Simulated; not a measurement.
# RbCrO3F (P2_12_12_1): the host for defect calculations

Aim: the runs on the perfect crystal RbCrO3F (P2_12_12_1) that a defect calculation needs first.

Main program and level: unnamed code; plane-wave PAW DFT, PBEsol; relaxation of the host's cell and atoms; PAW set soft_1, in the first sound run; inputs show where later runs differ.

## Step 1: Set-up

It takes space group P2_12_12_1 (No. 19, orthorhombic). Conventional cell: a = 7.135 Å, b = 7.829 Å, c = 8.116 Å, α = 90.00°, β = 90.00°, γ = 90.00°. Nearest to Rb lie 3 F at 2.95 to 3.21 Å and 9 O at 3.02 to 3.75 Å. Nearest to Cr lie 3 O at 1.62 to 1.63 Å and 1 F at 1.81 Å. Nearest to O lie 1 Cr at 1.62 Å and 2 Rb at 3.02 to 3.17 Å. Nearest to O lie 2 Cr at 1.63 to 3.61 Å and 4 Rb at 3.11 to 3.75 Å. Nearest to O lie 1 Cr at 1.63 Å and 3 Rb at 3.03 to 3.26 Å. Nearest to F lie 1 Cr at 1.81 Å and 3 Rb at 2.95 to 3.21 Å. Farther neighbours and most contacts between anions are not listed.

## Step 2: Host cell relaxation

Lattice and positions are set free, within the symmetry that the program keeps.

cell/input.yaml reads:

```yaml
crystal:
  lattice:
    - [7.13498, 0.0, 0.0]
    - [0.0, 7.828875, 0.0]
    - [0.0, 0.0, 8.115649]
  atoms:
    - { symbol: Rb, position: [0.249686, 0.898333, 0.628818] }
    - { symbol: Rb, position: [0.250314, 0.101667, 0.128818] }
    - { symbol: Rb, position: [0.749686, 0.601667, 0.371182] }
    - { symbol: Rb, position: [0.750314, 0.398333, 0.871182] }
    - { symbol: Cr, position: [0.244506, 0.398309, 0.620305] }
    - { symbol: Cr, position: [0.255494, 0.601691, 0.120305] }
    - { symbol: Cr, position: [0.744506, 0.101691, 0.379695] }
    - { symbol: Cr, position: [0.755494, 0.898309, 0.879695] }
    - { symbol: O, position: [0.244134, 0.266721, 0.465557] }
    - { symbol: O, position: [0.255866, 0.733279, 0.965557] }
    - { symbol: O, position: [0.744134, 0.233279, 0.534443] }
    - { symbol: O, position: [0.755866, 0.766721, 0.034443] }
    - { symbol: O, position: [0.246039, 0.290641, 0.791695] }
    - { symbol: O, position: [0.253961, 0.709359, 0.291695] }
    - { symbol: O, position: [0.746039, 0.209359, 0.208305] }
    - { symbol: O, position: [0.753961, 0.790641, 0.708305] }
    - { symbol: O, position: [0.059552, 0.519548, 0.614075] }
    - { symbol: O, position: [0.440448, 0.480452, 0.114075] }
    - { symbol: O, position: [0.559552, 0.980452, 0.385925] }
    - { symbol: O, position: [0.940448, 0.019548, 0.885925] }
    - { symbol: F, position: [0.951081, 0.968196, 0.385954] }
    - { symbol: F, position: [0.548919, 0.031804, 0.885954] }
    - { symbol: F, position: [0.451081, 0.531804, 0.614046] }
    - { symbol: F, position: [0.048919, 0.468196, 0.114046] }
basis:
  ecutwfc: 420
  xc_grid: 2
hamiltonian:
  xc: pbesol
  pseudopotentials: { kind: paw, paw: { folder: soft_1 }, xc_functional: pbe }
kpoints:
  mp_grid: { grid: [4, 4, 4] }
scf:
  occupations: { method: fixed }
  max_iter: 100
relax:
  f_tol: 0.005
  max_steps: 60
  cell: {}
output:
  forces: true
  stress: true
checkpoint:
  write: "../cell.run"
  compress: false
  write_wavefunctions: false
  write_every: 100000
```

The run is started by

```sh
> dft run input.yaml --threads 4 --pin off --max-ram 15073MiB --backend cpu --events-out ev --progress --plain --runs-dir out
```

Numbers of over 12 decimals in the logs are rounded to 6 here.

Log:

```text
[... repeated set-up lines and file paths are left out, and long positions are rounded to six places ...]
Engine: dft, aarch64-unknown-linux-gnu
Pseudopotentials: kind: paw
Pseudopotential: Rb, paw, valence charge 9, recommended cutoff 420 eV (normal), soft_1/Rb.paw
Pseudopotential: Cr, paw, valence charge 14, recommended cutoff 420 eV (normal), soft_1/Cr.paw
Pseudopotential: O, paw, valence charge 6, recommended cutoff 420 eV (normal), soft_1/O.paw
Pseudopotential: F, paw, valence charge 7, recommended cutoff 420 eV (normal), soft_1/F.paw
Functional definition: PBEsol
  exchange = pbesol_x
  correlation = pbesol_c
Crystal: 24 atoms, lattice volume = 453.331 Å³
Basis set: ecut = 420 eV, 8859 PW (Γ), exchange–correlation on 96×108×120 points (8 copies of the dense FFT grid, shifted against one another)
Bands: 120, of which v1, the nominal top of the filled ones, is band 96 counted from 1 (95 counted from 0)
Symmetry: 4 space group operations
Space group: P212121 (ITA 19), of the structure as read, at distance tolerance 7.7e-5 Å
k-points: 27 of 64 (time reversal used)
Non-local potential: Rb, projectors of the file, l = 0: 3, l = 1: 2, l = 2: 2
Non-local potential: Cr, projectors of the file, l = 0: 3, l = 1: 2, l = 2: 3, l = 3: 1
Non-local potential: O, projectors of the file, l = 0: 2, l = 1: 2, l = 2: 1
Non-local potential: F, projectors of the file, l = 0: 2, l = 1: 2, l = 2: 1
PAW form: soft (Blöchl's): semilocal exchange-correlation on the pseudo side does not see the compensation charge
PAW frozen core: Rb, regenerated for the run's functional, and the local potential with it (the file was generated under x = pbe(κ = 0.804, μ = 0.219515), c = pbe(β = 0.066725))
PAW frozen core: Cr, regenerated for the run's functional, and the local potential with it (the file was generated under x = pbe(κ = 0.804, μ = 0.219515), c = pbe(β = 0.066725))
PAW frozen core: O, regenerated for the run's functional, and the local potential with it (the file was generated under x = pbe(κ = 0.804, μ = 0.219515), c = pbe(β = 0.066725))
PAW frozen core: F, regenerated for the run's functional, and the local potential with it (the file was generated under x = pbe(κ = 0.804, μ = 0.219515), c = pbe(β = 0.066725))
PAW one-centre angular grid: Rb, 110 points (default); XC on 64 Gauss nodes
PAW one-centre angular grid: Cr, 590 points (default); XC on 64 Gauss nodes
PAW one-centre angular grid: O, 110 points (default); XC on 64 Gauss nodes
PAW one-centre angular grid: F, 110 points (default); XC on 64 Gauss nodes
Initial density: superposition of atomic densities (chi_scale 0.1, normalization cell, long waves kept (reshape's long-wave potential 0.02 eV rms))
Initial wavefunctions: pseudopotential atomic-orbital guess
Functional: x = pbesol(κ = 0.804, μ = 0.123457), c = pbesol(β = 0.046)
SCF iter   1: F=—  HF=-36226.920021 eV  |F-HF|=—  |Δ(HF+E_count)|=         —  Δρ=1.73e-1  dr2=1.54e2  ethr=3.10e-3  ⟨swp⟩=4.6  Hψ=9488  notcnv=0  defer=510
preconditioner: auto → Resta (q_TF=auto, 2.364 Å⁻¹)  ε∞=4.7  [insulator: Δε(μ)=1.853 eV  Ē_g=11.231 eV  n_scr=90 (ndim 8)  ℏωp=21.5 eV  f_vac=0.033  ε∞_Penn≈4.7]
SCF iter   2: F=—  HF=-36217.700742 eV  |F-HF|=—  |Δ(HF+E_count)|=    9.22e0  Δρ=1.31e-1  dr2=4.80e1  ethr=3.10e-3  ⟨swp⟩=3.7  Hψ=8810  notcnv=0  defer=406
SCF iter   3: F=—  HF=-36207.210456 eV  |F-HF|=—  |Δ(HF+E_count)|=    1.05e1  Δρ=5.28e-2  dr2=1.25e1  ethr=3.10e-3  ⟨swp⟩=2.6  Hψ=5957  notcnv=0  defer=500
SCF iter   4: F=—  HF=-36208.993861 eV  |F-HF|=—  |Δ(HF+E_count)|=    1.78e0  Δρ=9.45e-2  dr2=4.36e1  ethr=3.10e-3  ⟨swp⟩=3.0  Hψ=6513  notcnv=0  defer=499  recentre
SCF iter   5: F=—  HF=-36205.293538 eV  |F-HF|=—  |Δ(HF+E_count)|=    3.70e0  Δρ=1.82e-2  dr2=2.17e0  ethr=3.10e-3  ⟨swp⟩=3.0  Hψ=6420  notcnv=0  defer=484
SCF iter   6: F=—  HF=-36205.013924 eV  |F-HF|=—  |Δ(HF+E_count)|=   2.80e-1  Δρ=7.15e-3  dr2=3.17e-1  ethr=1.13e-3  ⟨swp⟩=2.0  Hψ=4334  notcnv=0  defer=428
SCF iter   7: F=—  HF=-36204.989764 eV  |F-HF|=—  |Δ(HF+E_count)|=   2.42e-2  Δρ=5.47e-3  dr2=1.63e-1  ethr=1.65e-4  ⟨swp⟩=3.0  Hψ=5246  notcnv=0  defer=585
SCF iter   8: F=—  HF=-36204.978404 eV  |F-HF|=—  |Δ(HF+E_count)|=   1.14e-2  Δρ=1.77e-3  dr2=1.61e-2  ethr=8.48e-5  ⟨swp⟩=2.0  Hψ=4200  notcnv=0  defer=552
SCF iter   9: F=—  HF=-36204.978778 eV  |F-HF|=—  |Δ(HF+E_count)|=   3.75e-4  Δρ=6.73e-4  dr2=2.49e-3  ethr=8.36e-6  ⟨swp⟩=2.0  Hψ=4158  notcnv=0  defer=588
SCF iter  10: F=—  HF=-36204.979227 eV  |F-HF|=—  |Δ(HF+E_count)|=   4.49e-4  Δρ=5.86e-4  dr2=1.53e-3  ethr=1.30e-6  ⟨swp⟩=2.0  Hψ=4724  notcnv=0  defer=592
SCF iter  11: F=—  HF=-36204.979189 eV  |F-HF|=—  |Δ(HF+E_count)|=   3.82e-5  Δρ=1.19e-4  dr2=7.57e-5  ethr=7.98e-7  ⟨swp⟩=2.0  Hψ=3501  notcnv=0  defer=324
SCF iter  12: F=—  HF=-36204.979467 eV  |F-HF|=—  |Δ(HF+E_count)|=   2.78e-4  Δρ=5.92e-5  dr2=2.07e-5  ethr=3.94e-8  ⟨swp⟩=2.0  Hψ=4334  notcnv=0  defer=324
SCF iter  13: F=—  HF=-36204.979480 eV  |F-HF|=—  |Δ(HF+E_count)|=   1.30e-5  Δρ=3.81e-5  dr2=7.50e-6  ethr=1.08e-8  ⟨swp⟩=2.0  Hψ=4451  notcnv=0  defer=324
SCF iter  14: F=—  HF=-36204.979481 eV  |F-HF|=—  |Δ(HF+E_count)|=   8.51e-7  Δρ=1.38e-5  dr2=9.88e-7  ethr=3.90e-9  ⟨swp⟩=2.0  Hψ=3020  notcnv=0  defer=324
SCF iter  15: F=-36204.979481 eV  HF=-36204.979481 eV  |F-HF|=1.79e-9  |Δ(HF+E_count)|=   2.37e-7  Δρ=3.17e-6  dr2=5.02e-8  ethr=5.21e-11  ⟨swp⟩=3.0  Hψ=11851  notcnv=0
SCF 1 converged in 15 iterations: F = -36204.979481 eV  dr2 = 5.02e-8
  greatest PAW one-centre occupation: 1.001 electrons in one spin orbital (limit 2), on the Cr atom at site 7 (counted from 0), in its partial waves of l = 0
relax step   1: F+E_penalty+E_count = -36204.97948097 eV  Δ(F+E_penalty+E_count) = +0.000e0 eV  max|allowed force component| = 9.917e-1 eV/Å  Δτ_max = 0.0000 Å  P = -4.238 GPa  Ω = 453.331 Å³  (15 SCF iters, dr2 threshold 1.00e-7 eV, accepted)
[... the SCF cycles and remarks between the steps are left out from here to the last step ...]
relax step   2: F+E_penalty+E_count = -36205.36069973 eV  Δ(F+E_penalty+E_count) = -3.812e-1 eV  max|allowed force component| = 4.460e-1 eV/Å  Δτ_max = 0.1093 Å  P = -1.253 GPa  Ω = 415.974 Å³  energy of the carried Pulay correction = +6.674e-2 eV  (11 SCF iters, dr2 threshold 2.40e-6 eV, accepted)
relax step   3: F+E_penalty+E_count = -36205.41439071 eV  Δ(F+E_penalty+E_count) = -5.369e-2 eV  max|allowed force component| = 5.835e-2 eV/Å  Δτ_max = 0.0924 Å  P = +0.134 GPa  Ω = 419.291 Å³  energy of the carried Pulay correction = +6.058e-2 eV  (9 SCF iters, dr2 threshold 2.40e-6 eV, accepted)
[...]
relax step  15: F+E_penalty+E_count = -36205.44125207 eV  Δ(F+E_penalty+E_count) = -2.476e-4 eV  max|allowed force component| = 4.268e-3 eV/Å  Δτ_max = 0.0051 Å  P = +0.003 GPa  Ω = 418.072 Å³  energy of the carried Pulay correction = +6.284e-2 eV  (10 SCF iters, dr2 threshold 5.54e-9 eV, accepted)
relax step  16: F+E_penalty+E_count = -36205.40174818 eV  Δ(F+E_penalty+E_count) = +3.950e-2 eV  max|allowed force component| = 4.243e-3 eV/Å  Δτ_max = 0.0000 Å  P = -0.180 GPa  Ω = 418.072 Å³  stress off target by 2.05e-1 GPa  SCF on the basis re-selected at this cell (its energy is not comparable with the rows above)  (9 SCF iters)
relax step  17: F+E_penalty+E_count = -36205.41262273 eV  Δ(F+E_penalty+E_count) = -1.087e-2 eV  max|allowed force component| = 2.705e-2 eV/Å  Δτ_max = 0.0237 Å  P = +0.020 GPa  Ω = 413.432 Å³  energy of the carried Pulay correction = +8.436e-3 eV  (9 SCF iters, dr2 threshold 1.05e-7 eV, accepted)
relax step  18: F+E_penalty+E_count = -36205.41254337 eV  Δ(F+E_penalty+E_count) = +7.937e-5 eV  max|allowed force component| = 1.006e-2 eV/Å  Δτ_max = 0.0126 Å  P = -0.023 GPa  Ω = 413.577 Å³  energy of the carried Pulay correction = +8.177e-3 eV  (9 SCF iters, dr2 threshold 4.57e-8 eV, accepted)
relax step  19: F+E_penalty+E_count = -36205.41247145 eV  Δ(F+E_penalty+E_count) = +7.192e-5 eV  max|allowed force component| = 4.260e-3 eV/Å  Δτ_max = 0.0041 Å  P = -0.004 GPa  Ω = 413.639 Å³  energy of the carried Pulay correction = +8.068e-3 eV  (9 SCF iters, dr2 threshold 6.32e-9 eV, accepted)
iter 1 solved again at ethr=1.13e-7 eV; its pass at ethr=3.10e-3 eV (dr2=2.17e-4 eV) is discarded
SCF iter   1: F=—  HF=-36205.404178 eV  |F-HF|=—  |Δ(HF+E_count)|=         —  Δρ=6.07e-5  dr2=2.23e-6  ethr=1.13e-7  ⟨swp⟩=3.2  Hψ=17766  notcnv=0  defer=592
SCF iter   2: F=—  HF=-36205.404900 eV  |F-HF|=—  |Δ(HF+E_count)|=   7.22e-4  Δρ=3.43e-5  dr2=2.56e-6  ethr=1.16e-9  ⟨swp⟩=2.0  Hψ=5461  notcnv=0  defer=508
SCF iter   3: F=—  HF=-36205.404901 eV  |F-HF|=—  |Δ(HF+E_count)|=   1.11e-6  Δρ=4.07e-5  dr2=6.53e-6  ethr=1.16e-9  ⟨swp⟩=2.8  Hψ=6309  notcnv=0  defer=471  recentre
SCF iter   4: F=—  HF=-36205.404901 eV  |F-HF|=—  |Δ(HF+E_count)|=   4.73e-7  Δρ=6.65e-6  dr2=8.47e-8  ethr=1.16e-9  ⟨swp⟩=2.9  Hψ=6076  notcnv=0  defer=502
SCF iter   5: F=—  HF=-36205.404901 eV  |F-HF|=—  |Δ(HF+E_count)|=   2.63e-8  Δρ=1.18e-6  dr2=4.50e-9  ethr=4.41e-11  ⟨swp⟩=2.0  Hψ=3969  notcnv=0  defer=506
SCF iter   6: F=—  HF=-36205.404901 eV  |F-HF|=—  |Δ(HF+E_count)|=  9.53e-10  Δρ=4.15e-7  dr2=9.34e-10  ethr=2.35e-12  ⟨swp⟩=2.0  Hψ=4068  notcnv=0  defer=506
SCF iter   7: F=-36205.404901 eV  HF=-36205.404901 eV  |F-HF|=1.16e-10  |Δ(HF+E_count)|=  4.37e-11  Δρ=1.85e-7  dr2=1.60e-10  ethr=1.00e-12  ⟨swp⟩=4.0  Hψ=8883  notcnv=0
SCF 20 converged in 7 iterations: F = -36205.404901 eV  dr2 = 1.60e-10
relax step  20: F+E_penalty+E_count = -36205.40490070 eV  Δ(F+E_penalty+E_count) = +7.571e-3 eV  max|allowed force component| = 4.322e-3 eV/Å  Δτ_max = 0.0000 Å  P = -0.027 GPa  Ω = 413.639 Å³  stress off target by 2.93e-2 GPa  SCF on the basis re-selected at this cell (its energy is not comparable with the rows above)  (7 SCF iters)
basis re-selected at this cell: Δ(F+E_penalty+E_count) = +7.571e-3 eV, ΔP = -0.022 GPa vs the last step (what re-selecting the basis moved, of the pressure what is left beyond the Pulay correction that the steps carried, after the strain that the cell walked [...]
SCF converged after 7 iterations
Free energy (F): -36205.404901 eV
Harris-Foulkes:  -36205.404901 eV  (|F-HF|=1.16e-10)
Internal energy: -36205.404901 eV  (E = F + TS)
E sigma→0 (E₀):  -36205.404901 eV
Fermi energy:    2.249829 eV
--- Per-component energies (eV) ---
  E_band       = -2331.859010
  E_kinetic    = 4711.245584
  E_local      = -20612.714183  (includes V_loc(G=0)·N_el)
  E_nonlocal   = 1892.644624
  E_hartree    = 8128.063956
  E_xc         = -2092.611652
  E_vxc        = -2567.253242  (∫ρ·V_xc dr)
  E_paw        = -17705.814895  (= ΣΔE_a)
  E_vpaw       = -2011.923876  (= ΣTr[D̂ρ^β])
  E_aug_tail   = 0.014863  (compensation charges beyond the density's cutoff)
  E_ewald      = -10527.961108
  E_core_change = 1.727910  (= ΣΔE_core)
  E_smearing   = -0.000000  (= −TS)
  E_closure    = 0.000000  (closes the sum)
  Σ components = -36205.404901   (vs F -36205.404901, Δ=0.00e0)
--- Forces (eV/Å), atoms counted from 1 ---
  atom   1  Rb     0.00003363     0.00004897     0.00011949
  atom   2  Rb    -0.00003363    -0.00004897     0.00011949
  atom   3  Rb     0.00003363    -0.00004897    -0.00011949
  atom   4  Rb    -0.00003363     0.00004897    -0.00011949
  atom   5  Cr     0.00090752     0.00432191    -0.00036860
  atom   6  Cr    -0.00090752    -0.00432191    -0.00036860
  atom   7  Cr     0.00090752    -0.00432191     0.00036860
  atom   8  Cr    -0.00090752     0.00432191     0.00036860
  atom   9  O      0.00006931    -0.00195159     0.00014161
  atom  10  O     -0.00006931     0.00195159     0.00014161
  atom  11  O      0.00006931     0.00195159    -0.00014161
  atom  12  O     -0.00006931    -0.00195159    -0.00014161
  atom  13  O      0.00101034    -0.00035430    -0.00110753
  atom  14  O     -0.00101034     0.00035430    -0.00110753
  atom  15  O      0.00101034     0.00035430     0.00110753
  atom  16  O     -0.00101034    -0.00035430     0.00110753
  atom  17  O     -0.00056912    -0.00052803     0.00012573
  atom  18  O      0.00056912     0.00052803     0.00012573
  atom  19  O     -0.00056912     0.00052803    -0.00012573
  atom  20  O      0.00056912    -0.00052803    -0.00012573
  atom  21  F     -0.00070001     0.00203125    -0.00131866
  atom  22  F      0.00070001    -0.00203125    -0.00131866
  atom  23  F     -0.00070001    -0.00203125     0.00131866
  atom  24  F      0.00070001     0.00203125     0.00131866
  max |Σ_I F_I| component: 7.59e-19 eV/Å
--- Stress (GPa, compression-positive) ---
       -0.023320       0.000000      -0.000000
        0.000000      -0.028034       0.000000
       -0.000000       0.000000      -0.029321
  P = ⅓ Tr σ = -0.0269 GPa (-0.269 kbar)
--- Relaxed structure (18 steps of the walk, 17 accepted, 2 SCFs on fresh bases) ---
  F+E_penalty+E_count = -36205.40490070 eV   max|allowed force component| = 4.322e-3 eV/Å   (the final SCF, on the basis selected at the relaxed cell)
  cell:  # Å, volume = 413.6386 Å³
    - [7.035926, 0, 1.8908557936639712e-17]
    - [0, 7.497825, 0]
    - [2.1507449118278136e-17, 0, 7.840874]
  atoms:
    - { symbol: Rb, position: [0.271601, 0.906388, 0.624878] }
    - { symbol: Rb, position: [0.228399, 0.093612, 0.124878] }
    - { symbol: Rb, position: [0.771601, 0.593612, 0.375122] }
    - { symbol: Rb, position: [0.728399, 0.406388, 0.875122] }
    - { symbol: Cr, position: [0.237769, 0.394908, 0.617058] }
    - { symbol: Cr, position: [0.262231, 0.605092, 0.117058] }
    - { symbol: Cr, position: [0.737769, 0.105092, 0.382942] }
    - { symbol: Cr, position: [0.762231, 0.894908, 0.882942] }
    - { symbol: O, position: [0.211486, 0.265986, 0.455834] }
    - { symbol: O, position: [0.288514, 0.734014, 0.955834] }
    - { symbol: O, position: [0.711486, 0.234014, 0.544166] }
    - { symbol: O, position: [0.788514, 0.765986, 0.044166] }
    - { symbol: O, position: [0.280809, 0.277633, 0.783478] }
    - { symbol: O, position: [0.219191, 0.722367, 0.283478] }
    - { symbol: O, position: [0.780809, 0.222367, 0.216522] }
    - { symbol: O, position: [0.719191, 0.777633, 0.716522] }
    - { symbol: O, position: [0.050483, 0.513938, 0.644505] }
    - { symbol: O, position: [0.449517, 0.486062, 0.144505] }
    - { symbol: O, position: [0.550483, 0.986062, 0.355495] }
    - { symbol: O, position: [0.949517, 0.013938, 0.855495] }
    - { symbol: F, position: [0.931309, 0.960002, 0.415598] }
    - { symbol: F, position: [0.568691, 0.039998, 0.915598] }
    - { symbol: F, position: [0.431309, 0.539998, 0.584402] }
    - { symbol: F, position: [0.068691, 0.460002, 0.084402] }
```

The job ended after 11 min (4 threads of Arm Neoverse V2, shared host; peak memory 1.9 GiB; 44 min of CPU time).

The steps of the relaxation:

| step | energy less that of the first step (eV) | largest force component (eV/Å) | pressure (GPa) | volume (Å³) |
| --- | --- | --- | --- | --- |
| 1 | 0.0000 | 0.9917 | -4.24 | 453.33 |
| 2 | -0.3812 | 0.4460 | -1.25 | 415.97 |
| 3 | -0.4349 | 0.0583 | 0.13 | 419.29 |
| 4 | -0.4383 | 0.0371 | 0.06 | 420.07 |
| 5 | -0.4397 | 0.0157 | 0.00 | 420.24 |
| 6 | -0.4411 | 0.0721 | -0.19 | 420.90 |
| 7 | -0.4433 | 0.0865 | -0.23 | 420.87 |
| 8 | -0.4492 | 0.1103 | -0.28 | 420.15 |
| 9 | -0.4530 | 0.0560 | 0.15 | 419.59 |
| 10 | -0.4607 | 0.0151 | 0.06 | 417.90 |
| 11 | -0.4482 | 0.2079 | -0.66 | 418.66 |
| 12 | -0.4599 | 0.0081 | 0.00 | 418.74 |
| 13 | -0.4614 | 0.0190 | -0.04 | 418.15 |
| 14 | -0.4615 | 0.0094 | -0.02 | 418.18 |
| 15 | -0.4618 | 0.0043 | 0.00 | 418.07 |
| 16 | -0.4223 | 0.0042 | -0.18 | 418.07 |
| 17 | -0.4331 | 0.0271 | 0.02 | 413.43 |
| 18 | -0.4331 | 0.0101 | -0.02 | 413.58 |
| 19 | -0.4330 | 0.0043 | 0.00 | 413.64 |
| 20* | -0.4254 | 0.0043 | -0.03 | 413.64 |

Relaxation steps marked * repeat the geometry before them on a plane-wave basis chosen anew for their cell, so energy and pressure can jump there. The log counts 2 steps on a newly chosen plane-wave basis, not all of them marked here; energy and pressure can jump at such steps. Relaxation step 11 was tried and not accepted.

Forces are held to the 4 operations that the run works with; a distortion that breaks them can't arise in this run.

| conventional cell, symmetrised | before | after | change |
| --- | --- | --- | --- |
| a (Å) | 7.135 | 7.036 | -1.4 % |
| b (Å) | 7.829 | 7.498 | -4.2 % |
| c (Å) | 8.116 | 7.841 | -3.4 % |
| volume (Å³/atom) | 18.89 | 17.23 | -8.8 % |

The atoms that moved most (Å, as changes of fractional coordinates times the final cell):

| atom | dx | dy | dz | length |
| --- | --- | --- | --- | --- |
| F22 | 0.139 | 0.061 | 0.232 | 0.278 |
| F23 | -0.139 | 0.061 | -0.232 | 0.278 |
| F24 | 0.139 | -0.061 | -0.232 | 0.278 |
| F21 | -0.139 | -0.061 | 0.232 | 0.278 |
| O14 | -0.245 | 0.098 | -0.064 | 0.271 |
| O15 | 0.245 | 0.098 | 0.064 | 0.271 |
| O16 | -0.245 | -0.098 | 0.064 | 0.271 |
| O13 | 0.245 | -0.098 | -0.064 | 0.271 |

Numbers from this step:

| Item | Value |
| --- | --- |
| pressure | -0.02689 GPa |

The relaxation ends with a largest force component of 0.0043 eV/Å and a pressure of -0.03 GPa.

(Continued in part 2 of 3.)

[Logs are printed without paths, hosts, clocks, repeated set-up lines and the standing remarks that a program may print on its own settings, such as how far it seeks lower states.]

[Hosts, paths, dates, database ids (printed as entryN), source tags and the programs' standing remarks are cut or masked in the printed files.]

[Runs of the host that timed out are not shown.]

[For some hosts the program warned that the k-mesh of the response run may be too coarse for force constants and the static dielectric constant; such warnings are not always shown.]
